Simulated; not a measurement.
**Cost against accuracy in the optics of LaSb**

How far do the settings move the optical read-outs of LaSb?

Calculated with an electronic-structure code; DFT, PBE, plane-wave PAW, default files, scalar-relativistic, independent-particle optical response without local fields.

Report form: the programs' logs are mostly left out.

### 1. The starting structure

It takes space group Fm-3m (No. 225, cubic). The conventional cell has a = 6.490 Å, b = 6.490 Å, c = 6.490 Å, α = 90.00°, β = 90.00°, γ = 90.00°. Nearest to La lie 6 Sb at 3.25 Å. Nearest to Sb lie 6 La at 3.25 Å. Farther neighbours are not listed.

### 2. Spectrum

The spectrum is a sum over vertical transitions between filled and empty bands at the fixed density, so many empty bands are needed.

input.yaml reads:

```yaml
crystal:
  lattice:
    - [0.0, 3.245, 3.245]
    - [3.245, 0.0, 3.245]
    - [3.245, 3.245, 0.0]
  atoms:
    - { symbol: La, position: [0.0, 0.0, 0.0] }
    - { symbol: Sb, position: [0.5, 0.5, 0.5] }
kpoints:
  mp_grid: { grid: [8, 8, 8] }
scf:
  occupations: { method: fermi_dirac, width: 0.1 }
hamiltonian:
  xc: pbe
  pseudopotentials: { kind: paw }
output:
  optics:
    e_range: [0, 30]
    de: 0.05
    sigma: 0.2
    drude_damping: 0.1
    nscf_kmesh: { grid: [11, 11, 11] }
    bands: auto
```

Started as:

```console
$ dft run input.yaml --threads 2 --pin off --max-ram 5120MiB --backend cpu --events-out ev --progress --plain --runs-dir out
```

The job ended after 1.8 min (2 threads of Intel Xeon 6975P-C (Granite Rapids), shared host; peak memory 1.3 GiB; 3.3 min of CPU time).

Read-outs, printed or worked out from the files:

- main peak of the optical conductivity above 1 eV, first axis: 20.23 eV
- centre of weight of the strongest loss peak in the window: 22.58 eV
- Drude plasma energy, first axis: 1.716 eV
- bands summed: 66
- spectra valid up to: 32.81 eV
- program's estimate of the k-sum error in Im epsilon: 0.03 %
- electrons in the f-sum: 23.92

The Im ε, any direction has structure finer than the step of the table below, so its rows give means over 1 eV, whole bins alone (the curve runs from 0.3 to 30 eV). Peaks (eV: height): 3.2: 13.2, 4.7: 11.5, 20.2: 2.93.

The Im ε, any direction by photon energy; means over each step:

photon energy (eV), Im ε, any direction and a bar:
```
        1       14.4 ##############################
        2       11.2 #######################
        3       12.5 ##########################
        4        9.6 ####################
        5       10.5 ######################
        6        5.9 ############
        7        3.8 ########
        8        1.3 ###
        9        1.1 ##
       10        1.5 ###
       11        1.3 ###
       12        0.8 #
       13        0.5 #
       14        0.2 
       15        0.2 
       16        0.2 
       17        0.7 #
       18        1.1 ##
       19        1.5 ###
       20        2.6 #####
       21        1.2 ##
       22        0.5 #
       23        0.3 
       24        0.3 
       25        0.4 #
       26        0.3 
       27        0.1 
       28        0.2 
       29        0.1
```

### 3. Denser mesh, 15×15×15

A change of the response mesh tests the sum over the zone.

input.yaml, as its differences from that of step 2:

```diff
@@ -21,3 +21,3 @@
     drude_damping: 0.1
-    nscf_kmesh: { grid: [11, 11, 11] }
+    nscf_kmesh: { grid: [15, 15, 15] }
     bands: auto
```

Run time: 97 s. Hardware: 2 threads; peak memory 1.5 GiB; 3 min of CPU time.

This step gave:

```
program's estimate of the k-sum error in Im epsilon : 0.07 %
electrons in the f-sum                              : 23.91
```

The Im ε has structure finer than the step of the table below, so its rows give means over 1 eV, whole bins alone (the curve runs from 0.3 to 30 eV). Peaks (eV: height): base run 3.2: 13.2, 4.7: 11.5, 20.2: 2.93; denser mesh, 15×15×15 3.2: 13.2, 4.7: 11.5, 20.2: 2.93.

The runs together. Table of Im ε by photon energy; means over each step:

```csv
photon energy (eV),base run,"denser mesh, 15×15×15"
1,14.4,14.4
2,11.2,11.2
3,12.5,12.5
4,9.63,9.63
5,10.5,10.5
6,5.94,5.94
7,3.81,3.81
8,1.34,1.34
9,1.06,1.06
10,1.52,1.52
11,1.33,1.33
12,0.763,0.763
13,0.532,0.532
14,0.228,0.228
15,0.174,0.174
16,0.174,0.174
17,0.658,0.658
18,1.15,1.15
19,1.51,1.51
20,2.63,2.63
21,1.15,1.15
22,0.456,0.456
23,0.319,0.319
24,0.282,0.282
25,0.434,0.434
26,0.278,0.278
27,0.145,0.145
28,0.166,0.166
29,0.121,0.121
```

The conductivity's main peak above 1 eV stays at 20.2 eV, the Drude plasma energy along the first axis stays at 1.72 eV and the centre of weight of the strongest loss peak stays at 22.6 eV, at about the same cost.

### 4. Cutoff, 300 eV

The geometry of step 2 again, with the cutoff changed.

A check of the basis size.

input.yaml, as its differences from that of step 3:

```diff
@@ -15,2 +15,4 @@
   pseudopotentials: { kind: paw }
+basis:
+  ecutwfc: 300
 output:
@@ -21,3 +23,3 @@
     drude_damping: 0.1
-    nscf_kmesh: { grid: [15, 15, 15] }
+    nscf_kmesh: { grid: [11, 11, 11] }
     bands: auto
```

A lower cutoff is cheaper; the question is how far the property drifts.

Wall time 82 s (2 threads); peak memory 1.2 GiB.

This step gave:

```
Drude plasma energy, first axis                     : 1.734 eV
program's estimate of the k-sum error in Im epsilon : 0.04 %
electrons in the f-sum                              : 23.92
```

The Im ε has structure finer than the step of the table below, so its rows give means over 1 eV, whole bins alone (the curve runs from 0.3 to 30 eV). Peaks (eV: height): base run 3.2: 13.2, 4.7: 11.5, 20.2: 2.93; cutoff, 300 eV 3.2: 13.2, 4.7: 11.5, 20.2: 2.93.

The runs together. Table of Im ε by photon energy; means over each step:

```csv
photon energy (eV),base run,"cutoff, 300 eV"
1,14.4,14.4
2,11.2,11.3
3,12.5,12.5
4,9.63,9.64
5,10.5,10.5
6,5.94,5.93
7,3.81,3.79
8,1.34,1.33
9,1.06,1.05
10,1.52,1.52
11,1.33,1.33
12,0.763,0.763
13,0.532,0.530
14,0.228,0.227
15,0.174,0.173
16,0.174,0.172
17,0.658,0.652
18,1.15,1.15
19,1.51,1.50
20,2.63,2.63
21,1.15,1.16
22,0.456,0.456
23,0.319,0.318
24,0.282,0.281
25,0.434,0.433
26,0.278,0.278
27,0.145,0.145
28,0.166,0.165
29,0.121,0.120
```

The conductivity's main peak above 1 eV stays at 20.2 eV, the Drude plasma energy along the first axis goes from 1.72 to 1.73 eV and the centre of weight of the strongest loss peak stays at 22.6 eV, in 76 % of the base run's time.

### 5. One more variant

In this try the input is made faulty on purpose, to show what that does.

input.yaml, the sections that differ from step 4:

```yaml
scf:
  occupations: { method: fermi_dirac, width: 0.1 }
  max_iter: 60
output:
  optics:
    e_range: [0, 30]
    de: 0.05
    sigma: 1.5
    drude_damping: 0.1
    nscf_kmesh: { grid: [11, 11, 11] }
    bands: auto
# crystal, kpoints, hamiltonian: as in step 4
# basis: removed
```

The job ended after 2 min (2 threads; peak memory 1.2 GiB; 3.8 min of CPU time).

The run finished. A setting was moved off its sound value on purpose, so it serves as a test and not as the result.

The fault put into the input: lines several electronvolts wide (output.optics.sigma = 1.5).

The base run's input doesn't have this fault.

The conductivity's main peak above 1 eV, at 20.2 eV before, now lies at 4.87 eV, the Drude plasma energy along the first axis stays at 1.72 eV and the centre of weight of the strongest loss peak goes from 22.6 to 23.5 eV, at about the same cost. The lines are 1.5 eV wide here and 0.2 eV there, which moves peaks by itself.

The Im ε has structure finer than the step of the table below, so its rows give means over 1 eV, whole bins alone (the curve runs from 0.3 to 30 eV). Peaks (eV: height): sound run 3.2: 13.2, 4.7: 11.5, 20.2: 2.93; this run 2.5: 11.5, 19.8: 1.78.

The runs together. Im ε against photon energy; means over each step:

```csv
photon energy (eV),sound run,this run
1,14.4,8.48
2,11.2,11.2
3,12.5,11.3
4,9.63,10.4
5,10.5,8.83
6,5.94,6.52
7,3.81,4.05
8,1.34,2.24
9,1.06,1.47
10,1.52,1.31
11,1.33,1.15
12,0.763,0.857
13,0.532,0.549
14,0.228,0.330
15,0.174,0.250
16,0.174,0.365
17,0.658,0.684
18,1.15,1.13
19,1.51,1.59
20,2.63,1.74
21,1.15,1.32
22,0.456,0.740
23,0.319,0.423
24,0.282,0.348
25,0.434,0.331
26,0.278,0.272
27,0.145,0.200
28,0.166,0.158
29,0.121,0.141
```

### 6. Electronic temperature

Against step 2, at the same geometry, the smearing width changes.

input.yaml, as its differences from that of step 5:

```diff
@@ -11,4 +11,3 @@
 scf:
-  occupations: { method: fermi_dirac, width: 0.1 }
-  max_iter: 60
+  occupations: { method: fermi_dirac, width: 0.05 }
 hamiltonian:
@@ -20,3 +19,3 @@
     de: 0.05
-    sigma: 1.5
+    sigma: 0.2
     drude_damping: 0.1
```

Narrower smearing comes nearer the zero-temperature value but asks more of the mesh.

It took 92 s on 2 threads; peak memory 1.3 GiB; 3 min of CPU time.

Numbers from this step:

| Item | Value |
| --- | --- |
| Drude plasma energy, first axis | 1.532 eV |
| bands summed | 65 |
| spectra valid up to | 32.43 eV |
| program's estimate of the k-sum error in Im epsilon | 0.03 % |
| electrons in the f-sum | 23.69 |

The Fermi-Dirac width of 0.05 eV acts as an electron temperature of 580 K in the carriers' term.

The Im ε has structure finer than the step of the table below, so its rows give means over 1 eV, whole bins alone (the curve runs from 0.3 to 30 eV). Peaks (eV: height): base run 3.2: 13.2, 4.7: 11.5, 20.2: 2.93; electronic temperature 3.2: 13.3, 4.7: 11.5, 20.2: 2.93.

The runs together. The Im ε by photon energy; means over each step:

```csv
photon energy (eV),base run,electronic temperature
1,14.4,15.0
2,11.2,11.3
3,12.5,12.5
4,9.63,9.65
5,10.5,10.5
6,5.94,5.95
7,3.81,3.81
8,1.34,1.34
9,1.06,1.06
10,1.52,1.52
11,1.33,1.34
12,0.763,0.762
13,0.532,0.533
14,0.228,0.228
15,0.174,0.173
16,0.174,0.174
17,0.658,0.660
18,1.15,1.15
19,1.51,1.51
20,2.63,2.63
21,1.15,1.15
22,0.456,0.457
23,0.319,0.319
24,0.282,0.282
25,0.434,0.434
26,0.278,0.278
27,0.145,0.145
28,0.166,0.166
29,0.121,0.121
```

The conductivity's main peak above 1 eV stays at 20.2 eV, the Drude plasma energy along the first axis goes from 1.72 to 1.53 eV and the centre of weight of the strongest loss peak stays at 22.6 eV, at about the same cost.

### 7. Line shape, Fermi-Dirac derivative

The broadening is typed; it stands in for lifetimes and for the finite mesh, and it sets peak heights.

input.yaml, as its differences from that of step 6:

```diff
@@ -11,3 +11,3 @@
 scf:
-  occupations: { method: fermi_dirac, width: 0.05 }
+  occupations: { method: fermi_dirac, width: 0.1 }
 hamiltonian:
@@ -19,3 +19,4 @@
     de: 0.05
-    sigma: 0.2
+    sigma: 0.05
+    scheme: fermi_dirac
     drude_damping: 0.1
```

The job ended after 1.8 min (2 threads; peak memory 1.3 GiB).

This step gave:

* main peak of the optical conductivity above 1 eV, first axis: 20.20 eV
* centre of weight of the strongest loss peak in the window: 22.56 eV
* Drude plasma energy, first axis: 1.716 eV
* bands summed: 66
* spectra valid up to: 32.91 eV
* program's estimate of the k-sum error in Im epsilon: 0.13 %
* electrons in the f-sum: 23.92

The Im ε has structure finer than the step of the table below, so its rows give means over 1 eV, whole bins alone (the curve runs from 0.3 to 30 eV). Peaks (eV: height): base run 3.2: 13.2, 4.7: 11.5, 20.2: 2.93; line shape, Fermi-Dirac derivative 3.2: 13.4, 4.7: 12.0, 6.2: 6.85, 20.2: 3.06.

The runs together. Table of Im ε by photon energy; means over each step:

```csv
photon energy (eV),base run,"line shape, Fermi-Dirac derivative"
1,14.4,14.5
2,11.2,11.2
3,12.5,12.5
4,9.63,9.52
5,10.5,10.7
6,5.94,5.84
7,3.81,3.84
8,1.34,1.32
9,1.06,1.04
10,1.52,1.54
11,1.33,1.34
12,0.763,0.756
13,0.532,0.532
14,0.228,0.225
15,0.174,0.175
16,0.174,0.170
17,0.658,0.659
18,1.15,1.15
19,1.51,1.50
20,2.63,2.67
21,1.15,1.13
22,0.456,0.448
23,0.319,0.319
24,0.282,0.277
25,0.434,0.440
26,0.278,0.279
27,0.145,0.143
28,0.166,0.167
29,0.121,0.120
```

The conductivity's main peak above 1 eV stays at 20.2 eV, the Drude plasma energy along the first axis stays at 1.72 eV and the centre of weight of the strongest loss peak stays at 22.6 eV, at about the same cost.

### 8. The ladder

Missteps, static runs and runs along another axis are left out of this table.

Times are for 2 threads of Intel Xeon 6975P-C (Granite Rapids), shared host. The runs compared:

```csv
no.,run,"Drude plasma energy, first axis (eV)","main peak of the optical conductivity above 1 eV, first axis (eV)",centre of weight of the strongest loss peak in the window (eV),time,memory (GiB)
1,spectrum,1.716,20.23,22.58,1.8 min,1.3
2,"denser mesh, 15×15×15",1.716,20.23,22.58,97 s,1.5
3,"cutoff, 300 eV",1.734,20.23,22.58,82 s,1.2
4,electronic temperature,1.532,20.23,22.58,92 s,1.3
5,"line shape, Fermi-Dirac derivative",1.716,20.20,22.56,1.8 min,1.3
```

### 9. Summary of results

```
main peak of the optical conductivity above 1 eV, first axis          : 20.2 eV
Drude plasma energy, first axis                                       : 1.72 eV
centre of weight of the strongest loss peak in the window, first axis : 22.6 eV
```

The Drude plasma energy along the first axis, missteps apart, moves most in “electronic temperature” (-11 %) and “cutoff, 300 eV” (+1 %). It changes by under 1 % in “denser mesh, 15×15×15” and “line shape, Fermi-Dirac derivative”. Along x the bare Drude plasma energy is 1.7 eV; Re ε first rises through zero at 0.32 eV, far lower, because interband transitions screen the carriers. Im ε is 20 there, so the loss peak at that energy is weak. Across the runs of step 8 the Drude plasma energy, first axis runs from 1.53 eV (electronic temperature) to 1.73 eV (cutoff, 300 eV). In the base run ε includes the program's bounded estimate of what the bands above those summed add. The carriers' damping of 0.1 eV is typed, not computed; at 0.8 eV the carriers give 4 % of Im ε along the first axis; the rest comes from the sum over bands, which at low energy also holds close bands and the noise of the mesh. Spin-orbit coupling is left out although heavy atoms are present. The Fermi-Dirac width of 0.1 eV acts as an electron temperature of 1200 K in the carriers' term.

[Logs are printed without paths, hosts, clocks, repeated set-up lines and the standing remarks that a program may print on its own settings, such as how far it seeks lower states.]

[Hosts, paths, dates, database ids (printed as entryN), source tags and the programs' standing remarks are cut or masked in the printed files.]
